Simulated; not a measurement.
# MgB2 (P6/mmm): phonon-mediated transition temperature, part 3 of 3

Each step names its level of theory.

So far, coupling constant λ: step 2 (resistivity: PseudoDojo files, PBE PseudoDojo norm-conserving) 0.848; step 3 (electron–phonon run: finite displacements, PBE) 0.847. Also log mean phonon energy ħω_log (meV): step 2 47.9; step 3 47.8.

### 4. Resistivity: r2SCAN at its own relaxed cell

The functional sets the lattice constant, the bands and the force constants.

This step: DFT r2SCAN, scalar-relativistic, plane waves, PAW.

input.yaml

```yaml
crystal:
  lattice:
    - [3.0709399474, 0.0, 0.0]
    - [-1.5354699737, 2.659512008, 0.0]
    - [0.0, 0.0, 3.5043744629]
  atoms:
    - { symbol: Mg, position: [0.0, 0.0, 0.0] }
    - { symbol: B, position: [0.3333333333, 0.6666666667, 0.5] }
    - { symbol: B, position: [0.6666666667, 0.3333333333, 0.5] }
kpoints:
  mp_grid: { grid: [9, 9, 6] }
hamiltonian:
  xc: r2scan
scf:
  occupations: { method: methfessel_paxton, width: 0.2 }
output:
  eigenvalues: true
phonons:
  method: dfpt
  qmesh: [3, 3, 2]
  temperatures: { t_max: 1000, t_step: 50 }
  qpath:
    path:
      - [[0.0, 0.0, 0.0], [0.5, 0.0, 0.0], [0.33333333, 0.33333333, 0.0], [0.0, 0.0, 0.0], [0.0, 0.0, 0.5], [0.5, 0.0, 0.5], [0.33333333, 0.33333333, 0.5], [0.0, 0.0, 0.5]]
      - [[0.5, 0.0, 0.5], [0.5, 0.0, 0.0]]
      - [[0.33333333, 0.33333333, 0.5], [0.33333333, 0.33333333, 0.0]]
    npoints: 10
  electrical_resistivity:
    mesh: [12, 12, 12]
    temperatures: [20.0, 50.0, 80.0, 100.0, 150.0, 200.0, 273.0, 300.0, 400.0, 500.0, 600.0, 800.0]
  superconductivity: { mesh: [12, 12, 12], eliashberg_equations: false }
```

Launch:

```
$ dft run input.yaml --threads 4 --pin off --max-ram 16384MiB --backend cpu --events-out ev --progress --plain --runs-dir out
```

Numbers of over 12 decimals in the logs are rounded to 6 here.

The program printed:

```text
[...]
Crystal: 3 atoms, lattice volume = 28.621 Å³
Basis set: ecut = 500 eV, 745 PW (Γ), exchange–correlation on 120×120×135 points (125 copies of the dense FFT grid, shifted against one another)
Bands: 12, of which v1, the nominal top of the filled ones, is band 8 counted from 1 (7 counted from 0)
Symmetry: 24 space group operations
k-points: 140 of 486 (irreducible under 2 space group operations, time reversal used)
[...]
SCF iter   1: F=—  HF=-2239.994957 eV  |F-HF|=—  |Δ(HF+E_count)|=         —  Δρ=7.25e-3  dr2=4.90e-3  dr2_τ=2.25e-1  ethr=1.77e-3  ⟨swp⟩=5.0  Hψ=8846  notcnv=0
[...]
SCF iter   9: F=-2240.060008 eV  HF=-2240.060008 eV  |F-HF|=0.00e0  |Δ(HF+E_count)|=    0.00e0  S|Δr|=    0.00e0  Δρ=3.81e-8  dr2=6.62e-13  dr2_τ=1.15e-14  ethr=1.00e-12  ⟨swp⟩=5.2  Hψ=6408  notcnv=0
SCF 1 converged in 9 iterations: F = -2240.060008 eV  dr2 = 6.62e-13
[...]
Basis set: ecut = 500 eV, 745 PW (Γ), exchange–correlation on 96×96×108 points (64 copies of the dense FFT grid, shifted against one another)
k-points: 48 of 486
[...]
SCF iter   3: F=-2240.059981 eV  HF=-2240.059981 eV  |F-HF|=4.55e-13  |Δ(HF+E_count)|=    0.00e0  S|Δr|=    0.00e0  Δρ=7.61e-8  dr2=4.44e-13  dr2_τ=7.80e-14  ethr=1.00e-12  ⟨swp⟩=1.0  Hψ=1348  notcnv=0
SCF 2 converged in 3 iterations: F = -2240.059981 eV  dr2 = 4.44e-13
[...]
DFPT response loops at Γ: preconditioner auto → Kerker (q_TF=auto, 2.476 Å⁻¹) (partly filled bands, converged f_vac=0.000); β = 1.00, the filter's whole step (`scf.mixing.beta` (0.50) is not read by the response loops under this deck's `scf.mixing.preconditioner`; to damp them name `kerker` or `kerker_dos`, under which they read `scf.mixing.beta`, and type it under 1.00, their step now; both keys bind the ground state too); Broyden in place of MSR1
[...]
SCF iter   1: F=—  HF=-2239.994998 eV  |F-HF|=—  |Δ(HF+E_count)|=         —  Δρ=7.24e-3  dr2=4.89e-3  dr2_τ=2.25e-1  ethr=1.77e-3  ⟨swp⟩=5.0  Hψ=3054  notcnv=0
[...]
SCF iter   9: F=-2240.060008 eV  HF=-2240.060008 eV  |F-HF|=4.55e-13  |Δ(HF+E_count)|=  1.36e-12  S|Δr|=    0.00e0  Δρ=3.78e-8  dr2=6.48e-13  dr2_τ=1.02e-14  ethr=1.00e-12  ⟨swp⟩=2.0  Hψ=1146  notcnv=0
SCF 3 converged in 9 iterations: F = -2240.060008 eV  dr2 = 6.48e-13
[...]
SCF converged after 9 iterations
[...]
Free energy (F): -2240.060008 eV
[...]
Internal energy: -2240.057817 eV  (E = F + TS)
E sigma→0 (E₀):  -2240.059460 eV
Entropy (-TS):   -0.002191 eV (-0.730 meV/atom)
Fermi energy:    9.346868 eV
Step filling:    the computed levels leave a gap of 0.0198 eV = 0.1 smearing widths at the electron count; against every level under it full and every level over it empty, smearing changes F+E_penalty+E_count by -1.126 meV and its σ→0 estimate by -0.578 meV
[...]
--- Band table (eV; the first three rows and the last of 140) ---
  k-point 0: bands = [... 4 lower, -3.9207, 6.2488, 9.7793, 9.7793, 11.4307, 16.0749, 16.0749, 17.9964]
  k-point 1: bands = [... 4 lower, -3.6752, 4.7032, 9.8742, 9.8742, 13.5966, 16.1457, 16.1457, 18.0075]
  k-point 2: bands = [... 4 lower, -3.0502, 2.5798, 10.0760, 10.0760, 16.2973, 16.2973, 17.5530, 18.0320]
  k-point 139: bands = [... 4 lower, -0.1503, 4.5403, 4.7178, 5.7706, 10.2137, 15.5773, 18.8805, 20.0098]
--- Phonons (Γ-DFPT): 4 representative perturbations + reference, on 140 of 486 k-points (Σ response iterations 31) ---
  k mesh reduced under 2 symmetry operations, with k and −k counted as one. Each operation leaves every solved perturbation unchanged. A smaller set is not considered because the functional reads the kinetic-energy density
  ASR residual: 2.385e-4 → 0.000e0 eV/Å²; symmetrization residual: 5.486e-7 eV/Å²
  ASR residual per site (eV/Å²): 2.38e-4 1.37e-4 1.37e-4
  Γ frequencies (cm⁻¹): 0.00 0.00 0.00 328.33 328.33 342.10 342.10 406.69 706.95
--- Phonons (arbitrary-q DFPT): 6 irreducible q on the 3×3×2 mesh ---
[...]
interpolated dispersion: 93 rows × 9 modes
[...]
--- Electrical resistivity: potentials and phonons of a 3×3×2 supercell ---
[...]
at the Fermi level of each mesh (of a tensor a third of its trace):
[...]
12×12×12                     0.3186              7.1910    0.9474    0.6379          46.612
          6×6×6                     0.2806              7.1229    0.6626    0.4941          47.077
          3×3×3                     7.8402              6.7311  158.7641   11.7606          40.613
  resistivity on the deck's mesh, µΩ·cm:
[...]
20.00     5.6049e-5              no     4.6863e-5     4.6863e-5     7.4423e-5       2.7651e-4         1.0436e-4
     50.00     1.7241e-2              no     1.5989e-2     1.5989e-2     1.9744e-2       4.0285e-2         2.2547e-2
     80.00     1.5850e-1              no     1.5694e-1     1.5694e-1     1.6162e-1       2.7383e-1         1.7964e-1
    100.00     3.8355e-1              no     3.8603e-1     3.8603e-1     3.7859e-1       6.0513e-1         4.1822e-1
    150.00      1.4778e0              no      1.5053e0      1.5053e0      1.4230e0        2.1037e0          1.5669e0
    200.00      3.2424e0              no      3.3117e0      3.3117e0      3.1036e0        4.3353e0          3.3990e0
    273.00      6.5787e0              no      6.7394e0      6.7394e0      6.2573e0        8.2309e0          6.7939e0
    300.00      7.9338e0              no      8.1354e0      8.1354e0      7.5304e0        9.7490e0          8.1554e0
    400.00      1.3097e1              no      1.3465e1      1.3465e1      1.2362e1        1.5425e1          1.3304e1
    500.00      1.8206e1              no      1.8741e1      1.8741e1      1.7137e1        2.1015e1          1.8385e1
    600.00      2.3168e1              no      2.3861e1      2.3861e1      2.1780e1        2.6473e1          2.3328e1
    800.00      3.2703e1              no      3.3686e1      3.3686e1      3.0737e1        3.7048e1          3.2861e1
[...]
vibrations of 18 cells: unjudged by the run; compare a larger repeat
[...]
--- Superconductivity: potentials and phonons of a 3×3×2 supercell ---
[...]
mesh         λ    ħω_log (meV)  μ* declared at (meV)
       12×12×12    0.9474          46.612               54.281
          6×6×6    0.6626          47.077               57.580
          3×3×3  158.7641          40.613               40.679
  λ by the species' shares of the modes' patterns: Mg 0.1264, B 0.8210
[...]
0.08     38.179        40.657             -             -             -             -              -
      0.10     34.568        36.606             -             -             -             -              -
      0.12     31.038        32.710             -             -             -             -              -
      0.13     29.309        30.822             -             -             -             -              -
      0.14     27.607        28.974             -             -             -             -              -
      0.16     24.293        25.403             -             -             -             -              -
      0.20     18.098        18.811             -             -             -             -              -
[...]
vibrations of 18 cells: unjudged by the run; compare a larger repeat
[...]
```

The job ended after 2.7 min (4 threads of Arm Neoverse V2, shared host; peak memory 0.95 GiB).

This step gave:

| Item | Value |
| --- | --- |
| volume per atom | 9.540 Å³ |
| zero point energy | 0.2664 eV/cell |
| highest frequency, solved or plainly interpolated | 830.4 cm⁻¹ |
| Debye temperature (second moment) | 958 K |
| resistivity at 300 K | 7.934 μΩ cm, mean of the axes |
| coupling constant λ | 0.9474 |
| density of states at the Fermi level | 0.3186 states/eV a spin and cell |
| log mean phonon energy ħω_log | 46.61 meV |
| transport coupling constant λ_tr | 0.7088, 0.7088, 0.496 (xx, yy, zz) |
| Drude plasma energy | 7.353, 7.353, 6.856 eV (xx, yy, zz) |
| resistivity times mean free path | 8.689, 8.689, 11.27 × 10⁻¹⁶ Ω m² (xx, yy, zz) |
| second-moment phonon energy ħω₂ | 54.28 meV |

Transition temperatures:

```
  μ*  McMillan Tc (K)  Allen–Dynes Tc (K)
0.08             38.2                40.7
 0.1             34.6                36.6
0.12               31                32.7
0.13             29.3                30.8
0.14             27.6                  29
0.16             24.3                25.4
 0.2             18.1                18.8
```

The Eliashberg function α²F has structure finer than the step of the table below, so its rows give means over 5 meV, whole bins alone (the curve runs from 0.402 to 103 meV). Peaks (meV: height): α²F 41.4: 0.503, 48.7: 0.678, 64.8: 0.445, 68.8: 0.545, 94.6: 0.640; α²F tr 64.8: 0.414, 68.8: 0.557, 94.6: 0.886.

The Eliashberg function α²F by phonon energy; means over each step:

```
phonon energy (meV)      α²F   α²F tr
                  5   1.3e-4   4.4e-5
                 10  0.00217   7.5e-4
                 15  0.00764  0.00346
                 20   0.0703   0.0257
                 25    0.153   0.0574
                 30    0.149   0.0677
                 35    0.269    0.141
                 40    0.438    0.166
                 45    0.382    0.161
                 50    0.561    0.314
                 55    0.467    0.336
                 60    0.362    0.284
                 65    0.398    0.359
                 70    0.434    0.428
                 75    0.299    0.303
                 80    0.219    0.265
                 85    0.174    0.215
                 90    0.173    0.224
                 95    0.308    0.416
                100   0.0328   0.0399
```

The Eliashberg function α²F has structure finer than the step of the table below, so its rows give means over 2.5 meV, whole bins alone (the curve runs from 0.402 to 103 meV). Peaks (meV: height): α²F 41.45: 0.503, 48.69: 0.678, 64.79: 0.445, 68.81: 0.545, 94.56: 0.640; Mg 39.03: 0.179, 47.88: 0.0664; B 22.94: 0.172, 41.45: 0.433, 48.69: 0.614, 64.79: 0.441, 68.81: 0.541, 94.56: 0.636.

Eliashberg function α²F against phonon energy; means over each step:

```
phonon energy (meV)      α²F       Mg        B
                2.5        0        0        0
                5.0   8.6e-5   2.9e-5   2.5e-5
                7.5   5.2e-4   3.2e-4   2.3e-4
               10.0  0.00204  0.00113   9.2e-4
               12.5  0.00460  0.00262  0.00199
               15.0  0.00750  0.00435  0.00316
               17.5   0.0114  0.00677  0.00471
               20.0   0.0511   0.0104   0.0407
               22.5    0.176   0.0161    0.160
               25.0    0.147   0.0228    0.124
               27.5    0.137   0.0298    0.108
               30.0    0.141   0.0408   0.0998
               32.5    0.203   0.0922    0.111
               35.0    0.267    0.118    0.150
               37.5    0.347    0.129    0.218
               40.0    0.451    0.117    0.334
               42.5    0.424   0.0652    0.359
               45.0    0.353   0.0430    0.310
               47.5    0.515   0.0527    0.463
               50.0    0.590   0.0544    0.536
               52.5    0.472   0.0406    0.431
               55.0    0.469   0.0368    0.432
               57.5    0.438   0.0255    0.413
               60.0    0.342   0.0105    0.331
               62.5    0.368  0.00492    0.363
               65.0    0.422  0.00386    0.418
               67.5    0.411  0.00315    0.408
               70.0    0.458  0.00289    0.455
               72.5    0.354  0.00198    0.352
               75.0    0.291  0.00150    0.290
               77.5    0.261  0.00135    0.260
               80.0    0.215   8.5e-4    0.215
               82.5    0.184   6.1e-4    0.183
               85.0    0.178   7.3e-4    0.178
               87.5    0.167   8.8e-4    0.166
               90.0    0.165   8.4e-4    0.165
               92.5    0.245  0.00146    0.243
               95.0    0.418  0.00227    0.416
               97.5   0.0760   2.6e-4   0.0757
              100.0   0.0333   8.7e-5   0.0332
```

### 5. What came out

| Item | Value |
| --- | --- |
| meshes | q 3×3×2, k 9×9×6, scattering 12×12×12 |
| coupling constant λ | 0.947 |
| log mean phonon energy ħω_log | 46.6 meV |
| Allen–Dynes Tc at μ* = 0.1 | 36.6 K |
| Allen–Dynes Tc at μ* = 0.13 | 30.8 K |

**Reading.** In the last run (r2SCAN, q 3×3×2, k 9×9×6, scattering 12×12×12), with λ = 0.95 and ħω_log = 46.6 meV, Tc at μ* = 0.13 is 29 K by McMillan's formula and 31 K by Allen and Dynes's. Allen and Dynes's formula meets the measured 37.84 K at μ* near 0.09. Raising μ* from 0.10 to 0.16 lowers the Allen–Dynes value from 37 to 25 K. By the run's own test λ is not converged in the fine mesh: it moves by 30 % between the two finest. The run's transport test calls it not converged in the mesh; ρ(300 K) moves by 22 % in the component that moves most. λ of these runs moves by 29 to 30 % between their two finest meshes, and Tc by more, so small gaps between the runs or to the measured value rank nothing. These meshes are coarse. Over the runs, λ takes the values 0.848, 0.847 and 0.947, in the order shown. μ* is a typed number, phonons are harmonic, and spin fluctuations are left out; at μ* = 0.13 McMillan's formula turns 1 % in λ into about 1.9 % in Tc.

Calculation against experiment:

| quantity | measured | Allen–Dynes, PBE, q 3×3×2, fine 12×12×12, PseudoDojo files | Allen–Dynes, PBE, q 3×3×2, fine 12×12×12, displacements | Allen–Dynes, r2SCAN, q 3×3×2, fine 12×12×12 |
| --- | --- | --- | --- | --- |
| superconducting transition temperature (μ* = 0.13) (kelvin) | 37.84 | 25.10 (-33.7 %) | 25.00 (-33.9 %) | 30.80 (-18.6 %) |

Measured values from arxiv:cond-mat/0102432 (2001).

Verdict: For the superconducting transition temperature, of the levels listed nearest comes Allen–Dynes, r2SCAN, q 3×3×2, fine 12×12×12 (-18.6 %, fair agreement) and farthest Allen–Dynes, PBE, q 3×3×2, fine 12×12×12, displacements (-33.9 %, a clear miss). Limits of convergence are named above.

[Logs are printed without paths, hosts, clocks, repeated set-up lines and the standing remarks that a program may print on its own settings, such as how far it seeks lower states.]

[Hosts, paths, dates, database ids (printed as entryN), source tags and the programs' standing remarks are cut or masked in the printed files.]
